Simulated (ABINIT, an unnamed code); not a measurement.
# Quasiparticle gap of Ca3BiN (Pm-3m) in ABINIT, part 2 of 3

How does a plane-wave GW calculation on Ca3BiN (Pm-3m) run from the first input to the gap?

ABINIT 10.8.3; LDA and many-body steps on it, plane waves. Known limits of the many-body steps: not at the basis limit; exchange with frozen shells missing; screening runs away on this mesh; no spin-orbit coupling; coarse k mesh.

So far. Step 2 (Ground state): The gap is direct, at Γ.

## 3. Bands along the symmetry lines

Level of this step: DFT, LDA, plane waves, norm-conserving pseudopotentials (ABINIT).

The cheap functional maps the bands first; the places of the edges decide which points the dearer methods must see.

The input, run.abi:

```
acell 3*1.0 Angstrom
rprim 
  4.888400000000 0.000000000000 0.000000000000
  0.000000000000 4.888400000000 0.000000000000
  0.000000000000 0.000000000000 4.888400000000
ntypat 3
znucl 20 83 7
natom 5
typat 1 1 1 2 3
xred 
  0.000000000000 0.500000000000 0.500000000000
  0.500000000000 0.000000000000 0.500000000000
  0.500000000000 0.500000000000 0.000000000000
  0.000000000000 0.000000000000 0.000000000000
  0.500000000000 0.500000000000 0.500000000000
pp_dirpath "pseudos"
pseudos "Ca.upf, Bi.upf, N.upf"
ecut 36
iscf -2
irdden 1
kptopt 0
nkpt 50
kpt 
  0.00000000 0.00000000 0.00000000
  0.00000000 0.06250000 0.00000000
  0.00000000 0.12500000 0.00000000
  0.00000000 0.18750000 0.00000000
  0.00000000 0.25000000 0.00000000
  0.00000000 0.31250000 0.00000000
  0.00000000 0.37500000 0.00000000
  0.00000000 0.43750000 0.00000000
  0.00000000 0.50000000 0.00000000
  0.06250000 0.50000000 0.00000000
  0.12500000 0.50000000 0.00000000
  0.18750000 0.50000000 0.00000000
  0.25000000 0.50000000 0.00000000
  0.31250000 0.50000000 0.00000000
  0.37500000 0.50000000 0.00000000
  0.43750000 0.50000000 0.00000000
  0.50000000 0.50000000 0.00000000
  0.43750000 0.43750000 0.00000000
  0.37500000 0.37500000 0.00000000
  0.31250000 0.31250000 0.00000000
  0.25000000 0.25000000 0.00000000
  0.18750000 0.18750000 0.00000000
  0.12500000 0.12500000 0.00000000
  0.06250000 0.06250000 0.00000000
  0.00000000 0.00000000 0.00000000
  0.06250000 0.06250000 0.06250000
  0.12500000 0.12500000 0.12500000
  0.18750000 0.18750000 0.18750000
  0.25000000 0.25000000 0.25000000
  0.31250000 0.31250000 0.31250000
  0.37500000 0.37500000 0.37500000
  0.43750000 0.43750000 0.43750000
  0.50000000 0.50000000 0.50000000
  0.43750000 0.50000000 0.43750000
  0.37500000 0.50000000 0.37500000
  0.31250000 0.50000000 0.31250000
  0.25000000 0.50000000 0.25000000
  0.18750000 0.50000000 0.18750000
  0.12500000 0.50000000 0.12500000
  0.06250000 0.50000000 0.06250000
  0.00000000 0.50000000 0.00000000
  0.50000000 0.50000000 0.50000000
  0.50000000 0.50000000 0.43750000
  0.50000000 0.50000000 0.37500000
  0.50000000 0.50000000 0.31250000
  0.50000000 0.50000000 0.25000000
  0.50000000 0.50000000 0.18750000
  0.50000000 0.50000000 0.12500000
  0.50000000 0.50000000 0.06250000
  0.50000000 0.50000000 0.00000000
istwfk *1
nband 32
nbdbuf 2
tolwfr 1e-08
nstep 40
prtwf 0
prtvol 0
indata_prefix "in"
outdata_prefix "out"
tmpdata_prefix "tmp"
```

Launch:

```sh
$ OMP_NUM_THREADS=1 mpirun -n 4 abinit run.abi > log
```

Numbers of over 12 decimals in the logs are rounded to 6 here.

Output:

```text
.Version 10.8.3 of ABINIT. v10.8.2 released Aug 2026.

 Symmetries : space group Pm -3 m (#221); Bravais cP (primitive cubic)
[... echo of the input left out ...]
== DATASET  1 ==================================================================
-   mpi_nproc: 4, omp_nthreads: 1 (-1 if OMP is not activated)

--- !DatasetInfo
iteration_state: {dtset: 1, }
dimensions: {natom: 5, nkpt: 50, mband: 32, nsppol: 1, nspinor: 1, nspden: 1, mpw: 8217, }
cutoff_energies: {ecut:  36.0, pawecutdg:  -1.0, }
electrons: {nelect:   5.00000000E+01, charge:   0.00000000E+00, occopt:   1.00000000E+00, tsmear:   1.00000000E-02, }

 Real(R)+Recip(G) space primitive vectors, cartesian coordinates (Bohr,Bohr^-1):
 R(1)=  9.2377372  0.0000000  0.0000000  G(1)=  0.1082516  0.0000000  0.0000000
 R(2)=  0.0000000  9.2377372  0.0000000  G(2)=  0.0000000  0.1082516  0.0000000
 R(3)=  0.0000000  0.0000000  9.2377372  G(3)=  0.0000000  0.0000000  0.1082516
 Unit cell volume ucvol=  7.8830959E+02 bohr^3
 Angles (23,13,12)=  9.00000000E+01  9.00000000E+01  9.00000000E+01 degrees

 getcut: wavevector=  0.0000  0.0000  0.0000  ngfft=  50  50  50
         ecut(hartree)=     36.000   => boxcut(ratio)=   2.00396

--- Pseudopotential description ------------------------------------------------
- Ca Generated using ONCVPSP code by D. R. Hamann
- 20.00000  10.00000  180309                  znucl, zion, pspdat
12 -1012 2 -1 1724                            pspcod,pspxc,lmax,lloc,mmax
     nproj     2     2     2
  pspatm : epsatm=   12.51424511
         --- l  ekb(1:nproj) -->
             0   10.026170    0.975458
             1    2.942990    0.445396
             2   -3.490458   -1.115963
 pspatm: atomic psp has been read  and splines computed

- Bi Generated using ONCVPSP code by D. R. Hamann
- 83.00000  15.00000  180309                  znucl, zion, pspdat
12 -1012 2 -1 1454                            pspcod,pspxc,lmax,lloc,mmax
     nproj     2     2     2
  pspatm : epsatm=   42.70767148
         --- l  ekb(1:nproj) -->
[...]
pspatm: atomic psp has been read  and splines computed

- N Generated using ONCVPSP code by D. R. Hamann
-  7.00000   5.00000  180309                  znucl, zion, pspdat
12 -1012 1 -1 1058                            pspcod,pspxc,lmax,lloc,mmax
     nproj     2     2     0
  pspatm : epsatm=    5.30777321
         --- l  ekb(1:nproj) -->
[...]
pspatm: atomic psp has been read  and splines computed

--------------------------------------------------------------------------------

================================================================================
 prteigrs : about to open file out_EIG
 Non-SCF case, kpt    1 (  0.00000  0.00000  0.00000), residuals and eigenvalues=
  3.66E-09  4.63E-09  9.38E-09  3.97E-09  5.39E-09  8.33E-09  1.85E-09  3.27E-09
  3.82E-09  7.20E-09  7.22E-09  4.31E-09  5.00E-09  6.10E-09  4.71E-09  5.25E-09
[...]
Non-SCF case, kpt   49 (  0.50000  0.50000  0.06250), residuals and eigenvalues=
[...]
3.3308E-01  3.6299E-01
 Non-SCF case, kpt   50 (  0.50000  0.50000  0.00000), residuals and eigenvalues=
[...]
-1.5322E-01  9.7149E-02  9.7149E-02  1.6285E-01  1.6285E-01  1.6597E-01
  1.6973E-01  2.9600E-01  3.1707E-01  3.1707E-01  3.2453E-01  3.2453E-01
  3.3202E-01  3.6307E-01

--- !ResultsGS
iteration_state: {dtset: 1, }
comment   : Summary of ground state results
lattice_vectors:
- [  9.2377372,   0.0000000,   0.0000000, ]
- [  0.0000000,   9.2377372,   0.0000000, ]
- [  0.0000000,   0.0000000,   9.2377372, ]
lattice_lengths: [   9.23774,    9.23774,    9.23774, ]
lattice_angles: [ 90.000,  90.000,  90.000, ] # degrees, (23, 13, 12)
lattice_volume:   7.8830959E+02
convergence: {deltae:  0.000E+00, res2:  0.000E+00, residm:  9.997E-09, diffor:  0.000E+00, }
etotal    :  -2.08522719E+02
entropy   :   0.00000000E+00
fermie    :   2.21229740E-01
cartesian_stress_tensor: null
pressure_GPa: null
xred      :
- [  0.0000E+00,   5.0000E-01,   5.0000E-01, Ca]
- [  5.0000E-01,   0.0000E+00,   5.0000E-01, Ca]
- [  5.0000E-01,   5.0000E-01,   0.0000E+00, Ca]
- [  0.0000E+00,   0.0000E+00,   0.0000E+00, Bi]
- [  5.0000E-01,   5.0000E-01,   5.0000E-01,  N]
cartesian_forces: null
force_length_stats: {min: null, max: null, mean: null, }

 Integrated electronic density in atomic spheres:
 ------------------------------------------------
 Atom  Sphere_radius  Integrated_density
[...]
================================================================================

 ----iterations are completed or convergence reached----

 Mean square residual over all n,k,spin=   65.206E-10; max=  99.966E-10
 reduced coordinates (array xred) for    5 atoms
[...]
0.000000000000      0.000000000000      0.000000000000
       0.500000000000      0.500000000000      0.500000000000

 cartesian coordinates (angstrom) at end:
    1      0.000000     2.444200     2.444200
    2      2.444200     0.000000     2.444200
    3      2.444200     2.444200     0.000000
    4      0.000000     0.000000     0.000000
    5      2.444200     2.444200     2.444200
 length scales=  1.889726125908  1.889726125908  1.889726125908 bohr
              =  1.000000000000  1.000000000000  1.000000000000 angstroms
 prteigrs : about to open file out_EIG
 Eigenvalues (hartree) for nkpt=  50  k points:
 kpt#   1, nband= 32, wtk=  1.00000, kpt=  0.0000  0.0000  0.0000 (reduced coord)
[...]
kpt#   2, nband= 32, wtk=  1.00000, kpt=  0.0000  0.0625  0.0000 (reduced coord)
[...]
kpt#   3, nband= 32, wtk=  1.00000, kpt=  0.0000  0.1250  0.0000 (reduced coord)
[...]
kpt#  49, nband= 32, wtk=  1.00000, kpt=  0.5000  0.5000  0.0625 (reduced coord)
[...]
kpt#  50, nband= 32, wtk=  1.00000, kpt=  0.5000  0.5000  0.0000 (reduced coord)
[...]
-0.55356   -0.19988   -0.15322    0.09715    0.09715    0.16285    0.16285    0.16597
   0.16973    0.29600    0.31707    0.31707    0.32453    0.32453    0.33202    0.36307

== END DATASET(S) ==============================================================
================================================================================

 -outvars: echo values of variables after computation  --------
            nband          32
             nkpt          50
          spgroup         221
 [... the other variables as echoed above ...]

 Calculation completed.
```

Numbers from this step:

- gap: 0.3369 eV
- k of the valence top: 0, 0, 0
- k of the conduction bottom: 0, 0, 0
- least direct gap: 0.3369 eV

The gap is 0.337 eV, as in the run before at this level.

Electronic bands along the path, in eV, zero at the top of the highest filled band:

| point | band 22 | band 23 | band 24 | band 25 | band 26 | band 27 | band 28 | band 29 |
| --- | --- | --- | --- | --- | --- | --- | --- | --- |
| Γ | -1.51 | 0.00 | 0.00 | 0.00 | 0.34 | 0.34 | 0.87 | 1.43 |
| halfway | -1.48 | -1.48 | -0.67 | -0.67 | 0.76 | 1.06 | 1.62 | 2.51 |
| X | -1.27 | -1.27 | -1.27 | -1.27 | 1.40 | 1.92 | 1.93 | 2.75 |
| halfway | -1.58 | -1.45 | -1.39 | -1.34 | 1.91 | 2.25 | 2.70 | 2.77 |
| M | -1.59 | -1.59 | -1.50 | -1.40 | 2.03 | 2.61 | 2.61 | 2.81 |
| halfway | -1.68 | -1.49 | -1.04 | -0.98 | 1.27 | 1.92 | 2.05 | 2.34 |
| Γ | -1.51 | 0.00 | 0.00 | 0.00 | 0.34 | 0.34 | 0.87 | 1.43 |
| halfway | -2.45 | -1.51 | -1.33 | -1.33 | 1.93 | 1.93 | 2.41 | 2.84 |
| R | -2.78 | -2.04 | -2.04 | -2.04 | 1.93 | 1.93 | 1.93 | 3.16 |
| halfway | -2.08 | -1.75 | -1.56 | -1.51 | 2.28 | 2.46 | 2.52 | 2.67 |
| X | -1.27 | -1.27 | -1.27 | -1.27 | 1.40 | 1.92 | 1.93 | 2.75 |
| jump to R | -2.78 | -2.04 | -2.04 | -2.04 | 1.93 | 1.93 | 1.93 | 3.16 |
| halfway | -2.20 | -1.78 | -1.78 | -1.75 | 2.06 | 2.33 | 2.33 | 2.99 |
| M | -1.59 | -1.59 | -1.50 | -1.40 | 2.03 | 2.61 | 2.61 | 2.81 |

## 4. Empty states on the mesh, 2×2×2 mesh, 90 bands

The sums over transitions need many empty states on a uniform mesh; this step solves for them.

The input, run.abi:

```
acell 3*1.0 Angstrom
rprim 
  4.888400000000 0.000000000000 0.000000000000
  0.000000000000 4.888400000000 0.000000000000
  0.000000000000 0.000000000000 4.888400000000
ntypat 3
znucl 20 83 7
natom 5
typat 1 1 1 2 3
xred 
  0.000000000000 0.500000000000 0.500000000000
  0.500000000000 0.000000000000 0.500000000000
  0.500000000000 0.500000000000 0.000000000000
  0.000000000000 0.000000000000 0.000000000000
  0.500000000000 0.500000000000 0.500000000000
pp_dirpath "pseudos"
pseudos "Ca.upf, Bi.upf, N.upf"
ecut 36
ngkpt 2 2 2
nshiftk 1
shiftk 0 0 0
kptopt 1
chksymbreak 0
iscf -2
irdden 1
istwfk *1
nband 90
nbdbuf 8
tolwfr 1e-09
nstep 60
prtvol 0
indata_prefix "in"
outdata_prefix "out"
tmpdata_prefix "tmp"
```

Output:

```text
.Version 10.8.3 of ABINIT. v10.8.2 released Aug 2026.

 Symmetries : space group Pm -3 m (#221); Bravais cP (primitive cubic)
[... echo of the input left out ...]
== DATASET  1 ==================================================================
-   mpi_nproc: 4, omp_nthreads: 1 (-1 if OMP is not activated)

--- !DatasetInfo
iteration_state: {dtset: 1, }
dimensions: {natom: 5, nkpt: 4, mband: 90, nsppol: 1, nspinor: 1, nspden: 1, mpw: 8217, }
cutoff_energies: {ecut:  36.0, pawecutdg:  -1.0, }
electrons: {nelect:   5.00000000E+01, charge:   0.00000000E+00, occopt:   1.00000000E+00, tsmear:   1.00000000E-02, }

 Real(R)+Recip(G) space primitive vectors, cartesian coordinates (Bohr,Bohr^-1):
 R(1)=  9.2377372  0.0000000  0.0000000  G(1)=  0.1082516  0.0000000  0.0000000
 R(2)=  0.0000000  9.2377372  0.0000000  G(2)=  0.0000000  0.1082516  0.0000000
 R(3)=  0.0000000  0.0000000  9.2377372  G(3)=  0.0000000  0.0000000  0.1082516
 Unit cell volume ucvol=  7.8830959E+02 bohr^3
 Angles (23,13,12)=  9.00000000E+01  9.00000000E+01  9.00000000E+01 degrees

 getcut: wavevector=  0.0000  0.0000  0.0000  ngfft=  50  50  50
         ecut(hartree)=     36.000   => boxcut(ratio)=   2.00396

--- Pseudopotential description ------------------------------------------------
- Ca Generated using ONCVPSP code by D. R. Hamann
- 20.00000  10.00000  180309                  znucl, zion, pspdat
12 -1012 2 -1 1724                            pspcod,pspxc,lmax,lloc,mmax
     nproj     2     2     2
  pspatm : epsatm=   12.51424511
         --- l  ekb(1:nproj) -->
             0   10.026170    0.975458
             1    2.942990    0.445396
             2   -3.490458   -1.115963
 pspatm: atomic psp has been read  and splines computed

- Bi Generated using ONCVPSP code by D. R. Hamann
- 83.00000  15.00000  180309                  znucl, zion, pspdat
12 -1012 2 -1 1454                            pspcod,pspxc,lmax,lloc,mmax
     nproj     2     2     2
  pspatm : epsatm=   42.70767148
         --- l  ekb(1:nproj) -->
[...]
pspatm: atomic psp has been read  and splines computed

- N Generated using ONCVPSP code by D. R. Hamann
-  7.00000   5.00000  180309                  znucl, zion, pspdat
12 -1012 1 -1 1058                            pspcod,pspxc,lmax,lloc,mmax
     nproj     2     2     0
  pspatm : epsatm=    5.30777321
         --- l  ekb(1:nproj) -->
[...]
pspatm: atomic psp has been read  and splines computed

--------------------------------------------------------------------------------

================================================================================
 prteigrs : about to open file out_EIG
 Non-SCF case, kpt    1 (  0.00000  0.00000  0.00000), residuals and eigenvalues=
  7.50E-10  4.73E-10  7.64E-10  3.64E-10  5.04E-10  7.58E-10  2.77E-10  3.85E-10
  1.94E-10  4.51E-10  8.58E-10  1.94E-10  4.16E-10  8.29E-10  4.12E-10  4.34E-10
  9.77E-10  4.45E-10  4.07E-10  1.94E-10  1.83E-10  3.12E-10  1.92E-10  2.99E-10
[...]
1.67E-04  4.53E-08
 -1.2547E+00 -1.2519E+00 -1.2519E+00 -5.8277E-01 -5.8277E-01 -5.8277E-01
 -5.8261E-01 -5.8261E-01 -5.7298E-01 -5.7298E-01 -5.7298E-01 -5.6742E-01
 -5.6742E-01 -5.6742E-01 -5.5682E-01 -5.5682E-01 -5.5682E-01 -2.2472E-01
[...]
1.1855E+00  1.1855E+00  1.1895E+00  1.1939E+00  1.1939E+00  1.1939E+00
  1.2407E+00  1.2407E+00  1.2407E+00  1.2664E+00  1.2685E+00  1.2797E+00
 prteigrs : prtvol=0 or 1, do not print more k-points.

--- !ResultsGS
iteration_state: {dtset: 1, }
comment   : Summary of ground state results
lattice_vectors:
- [  9.2377372,   0.0000000,   0.0000000, ]
- [  0.0000000,   9.2377372,   0.0000000, ]
- [  0.0000000,   0.0000000,   9.2377372, ]
lattice_lengths: [   9.23774,    9.23774,    9.23774, ]
lattice_angles: [ 90.000,  90.000,  90.000, ] # degrees, (23, 13, 12)
lattice_volume:   7.8830959E+02
convergence: {deltae:  0.000E+00, res2:  0.000E+00, residm:  9.967E-10, diffor:  0.000E+00, }
etotal    :  -2.08522719E+02
entropy   :   0.00000000E+00
fermie    :   2.21229740E-01
cartesian_stress_tensor: null
pressure_GPa: null
xred      :
- [  0.0000E+00,   5.0000E-01,   5.0000E-01, Ca]
- [  5.0000E-01,   0.0000E+00,   5.0000E-01, Ca]
- [  5.0000E-01,   5.0000E-01,   0.0000E+00, Ca]
- [  0.0000E+00,   0.0000E+00,   0.0000E+00, Bi]
- [  5.0000E-01,   5.0000E-01,   5.0000E-01,  N]
cartesian_forces: null
force_length_stats: {min: null, max: null, mean: null, }

 Integrated electronic density in atomic spheres:
 ------------------------------------------------
 Atom  Sphere_radius  Integrated_density
[...]
================================================================================

 ----iterations are completed or convergence reached----

 Mean square residual over all n,k,spin=   49.683E-11; max=  99.672E-11
 reduced coordinates (array xred) for    5 atoms
[...]
0.000000000000      0.000000000000      0.000000000000
       0.500000000000      0.500000000000      0.500000000000

 cartesian coordinates (angstrom) at end:
    1      0.000000     2.444200     2.444200
    2      2.444200     0.000000     2.444200
    3      2.444200     2.444200     0.000000
    4      0.000000     0.000000     0.000000
    5      2.444200     2.444200     2.444200
 length scales=  1.889726125908  1.889726125908  1.889726125908 bohr
              =  1.000000000000  1.000000000000  1.000000000000 angstroms
 prteigrs : about to open file out_EIG
 Eigenvalues (hartree) for nkpt=   4  k points:
 kpt#   1, nband= 90, wtk=  0.12500, kpt=  0.0000  0.0000  0.0000 (reduced coord)
[...]
1.10431    1.10431    1.14736    1.14736    1.14736    1.18550    1.18550    1.18550
   1.18950    1.19385    1.19385    1.19385    1.24065    1.24065    1.24066    1.26645
   1.26847    1.27968
 prteigrs : prtvol=0 or 1, do not print more k-points.

== END DATASET(S) ==============================================================
================================================================================

 -outvars: echo values of variables after computation  --------
            nband          90
             nkpt           4
          spgroup         221
 [... the other variables as echoed above ...]

 Calculation completed.
```

This step gave:

```yaml
gap: 0.3369 eV
k_of_the_valence_top: 0, 0, 0
k_of_the_conduction_bottom: 0, 0, 0
least_direct_gap: 0.3369 eV
k_points_computed: 4
lowest_point_of_the_top_converged_band_above_the_valence_top: 26.00 eV
```

On this mesh the gap is 0.337 eV.

## 5. Screening, 2×2×2 mesh, 82 bands, screening to 98 eV

The RPA dielectric matrix is built and inverted for each q.

This step: RPA screening on LDA, plane waves, norm-conserving pseudopotentials.

Changes to run.abi since step 4:

```diff
@@ -23,10 +23,11 @@
 chksymbreak 0
-iscf -2
-irdden 1
 istwfk *1
-nband 90
-nbdbuf 8
-tolwfr 1e-09
-nstep 60
-prtvol 0
+occopt 1
+irdwfk 1
+optdriver 3
+nband 82
+ecuteps 3.6
+inclvkb 2
+awtr 1
+symchi 1
 indata_prefix "in"
```

Output:

```text
.Version 10.8.3 of ABINIT. v10.8.2 released Aug 2026.

 Symmetries : space group Pm -3 m (#221); Bravais cP (primitive cubic)
[... echo of the input left out ...]
== DATASET  1 ==================================================================
-   mpi_nproc: 4, omp_nthreads: 1 (-1 if OMP is not activated)

--- !DatasetInfo
iteration_state: {dtset: 1, }
dimensions: {natom: 5, nkpt: 4, mband: 82, nsppol: 1, nspinor: 1, nspden: 1, mpw: 8217, }
cutoff_energies: {ecut:  36.0, pawecutdg:  -1.0, }
electrons: {nelect:   5.00000000E+01, charge:   0.00000000E+00, occopt:   1.00000000E+00, tsmear:   1.00000000E-02, }

 SCREENING: Calculation of the susceptibility and dielectric matrices

 Based on a program developped by R.W. Godby, V. Olevano, G. Onida, and L. Reining.
 Incorporated in ABINIT by V. Olevano, G.-M. Rignanese, and M. Torrent.
.Using double precision arithmetic ; gwpc =  8

[... cell and pseudopotentials left out ...]
--------------------------------------------------------------------------------

 ==== K-mesh for the wavefunctions ====
 Number of points in the irreducible wedge :     4
[... list of points left out ...]
 Together with 48 symmetry operations and time-reversal symmetry
 yields     8 points in the full Brillouin Zone.

 ==== Q-mesh for the screening function ====
 Number of points in the irreducible wedge :     4
[... list of points left out ...]
 Together with 48 symmetry operations and time-reversal symmetry
 yields     8 points in the full Brillouin Zone.

 setmesh: FFT mesh size selected  =    36x   36x   36
          total number of points  =        46656

 vcoul_init : cutoff-mode = AUXILIARY_FUNCTION
 q-points for optical limit:   1
     1)      0.000010    0.000020    0.000030

- screening: taking advantage of time-reversal symmetry
- Maximum band index for partially occupied states nbvw = 25
- Remaining bands to be divided among processors   nbcw = 57
- Number of bands treated by each node ~14

 Number of electrons calculated from density =   50.0000; Expected =   50.0000
 average of density, n =  0.063427
 r_s =    1.5555
 omega_plasma =   24.2936 [eV]

 calculating chi0 at frequencies [eV] :
  1    0.000000E+00    0.000000E+00
  2    0.000000E+00    2.429362E+01

--------------------------------------------------------------------------------
  q-point number  1        q = ( 0.000000, 0.000000, 0.000000) [r.l.u.]
--------------------------------------------------------------------------------
[... chi0 elements left out ...]
 For q-point:  0.000010 0.000020 0.000030
  dielectric constant = 309.5187
  dielectric constant without local fields = 366.8600

  Average fulfillment of the sum rule on Im[epsilon] for q-point    1 :     46.24  [%]
[... wings left out ...]
  q-point number  2        q = ( 0.500000, 0.000000, 0.000000) [r.l.u.]
--------------------------------------------------------------------------------
[... chi0 elements left out ...]
  Average fulfillment of the sum rule on Im[epsilon] for q-point    2 :     55.45  [%]

 [... 2 further q-points ...]
```

Numbers from this step:

```yaml
eps_infinity_with_local_fields_on_this_mesh_along_the_program_s_q_direction: 309.5
the_same_without_local_fields: 366.9
plasma_frequency: 24.29 eV
plane_waves_in_the_screening_matrix: 251
```

Local fields lower ε∞ by 16 %. The value itself is an artefact of the mesh, where one narrow direct gap carries too much weight.

(Continued in part 3 of 3.)

[Paths, hosts, dates, memory and timing lines, banners, echoed tables and standing remarks are left out of the program output.]

[Logs are printed without paths, hosts, clocks, repeated set-up lines and the standing remarks that a program may print on its own settings, such as how far it seeks lower states.]

[Runs of the session that timed out or met a known fault of the program may be left out.]

[Hosts, paths, dates, database ids (printed as entryN), source tags and the programs' standing remarks are cut or masked in the printed files.]

[G0W0 gaps are taken among the corrected bands and points alone; a level outside them can change the order at an edge.]

[Where the unnamed code stands beside ABINIT at settings called matched, ABINIT's density can come from a denser mesh and the files from another edition; pairs whose starting gaps differed by over 0.03 eV were left out, so agreement reads better than it is.]
